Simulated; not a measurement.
# AlAs (F-43m): birefringence under uniaxial strain

Cubic AlAs (F-43m) is strained along the cube axis z = [001] with x and y held fixed, and the static electronic response is computed along x and z.

The structure is cubic, space group F-43m (No. 216). Conventional cell: a = 5.661 Å, b = 5.661 Å, c = 5.661 Å, α = 90.00°, β = 90.00°, γ = 90.00°. As on site c is surrounded by 4 Al at 2.45 Å. Al on site a has 4 As at 2.45 Å as nearest neighbours.

Method: PBE, independent particles, k-mesh 8×8×8 with interpolation inside its cells, Gaussian parameter 0.1 eV.

Launch of the response step: `dft run input.yaml --threads 4 --pin off --max-ram 8192MiB --backend cpu --events-out ev --progress --plain --runs-dir out`. The series took 49 s in all, on 4 threads of Arm Neoverse V1, on a shared host.

```
strain along z (%)  ε∞ along x  ε∞ along z  ε_z − ε_x
              -2.0      9.8286      9.6784    -0.1502
              -1.0      9.8454      9.7697    -0.0757
              +0.0      9.8699      9.8699    +0.0000
              +1.0      9.9030      9.9803    +0.0773
              +2.0           ?           ?          ?
              +3.0      9.9963     10.2307    +0.2344
```

To first order the splitting is linear in the strain, ε_z − ε_x = −ε² (p₁₁ − p₁₂) · strain.

Working, on the rows shown:

| x = strain | y = ε_z − ε_x |
| --- | --- |
| -0.02 | -0.1502 |
| -0.01 | -0.0757 |
| 0 | 0 |
| 0.01 | 0.0773 |
| 0.03 | 0.2344 |

Means: x̄ = 0.002, ȳ = 0.01716. Σ(x − x̄)(y − ȳ) = 0.01139, Σ(x − x̄)² = 0.00148. Slope = 0.01139 / 0.00148 = 7.699; intercept = ȳ − slope · x̄ = 0.0017622. The line misses the rows shown by at most 0.002.

**Question.** Predict the last column of the withheld row from the fit.

**Answer.** At x = 0.02 the line gives y = 0.15574. The run gave +0.1556, so the interpolation is off by 0.00014, 0.0 % of the range in the table.

Between the rows on either side of x = 0 the slope is (0.0773 − -0.0757) / (0.01 − (-0.01)) = 7.65. So p₁₁ − p₁₂ = −7.65 / 9.87² = -0.079, and 1 % of strain gives n_z − n_x = +0.0122. These are long-wavelength values at fixed fractional positions; over small gaps they hang strongly on the gap. Excitons are left out and so are local fields; PBE gaps are as a rule too small. Spin-orbit coupling is left out.

[Logs are printed without paths, hosts, clocks, repeated set-up lines and the standing remarks that a program may print on its own settings, such as how far it seeks lower states.]
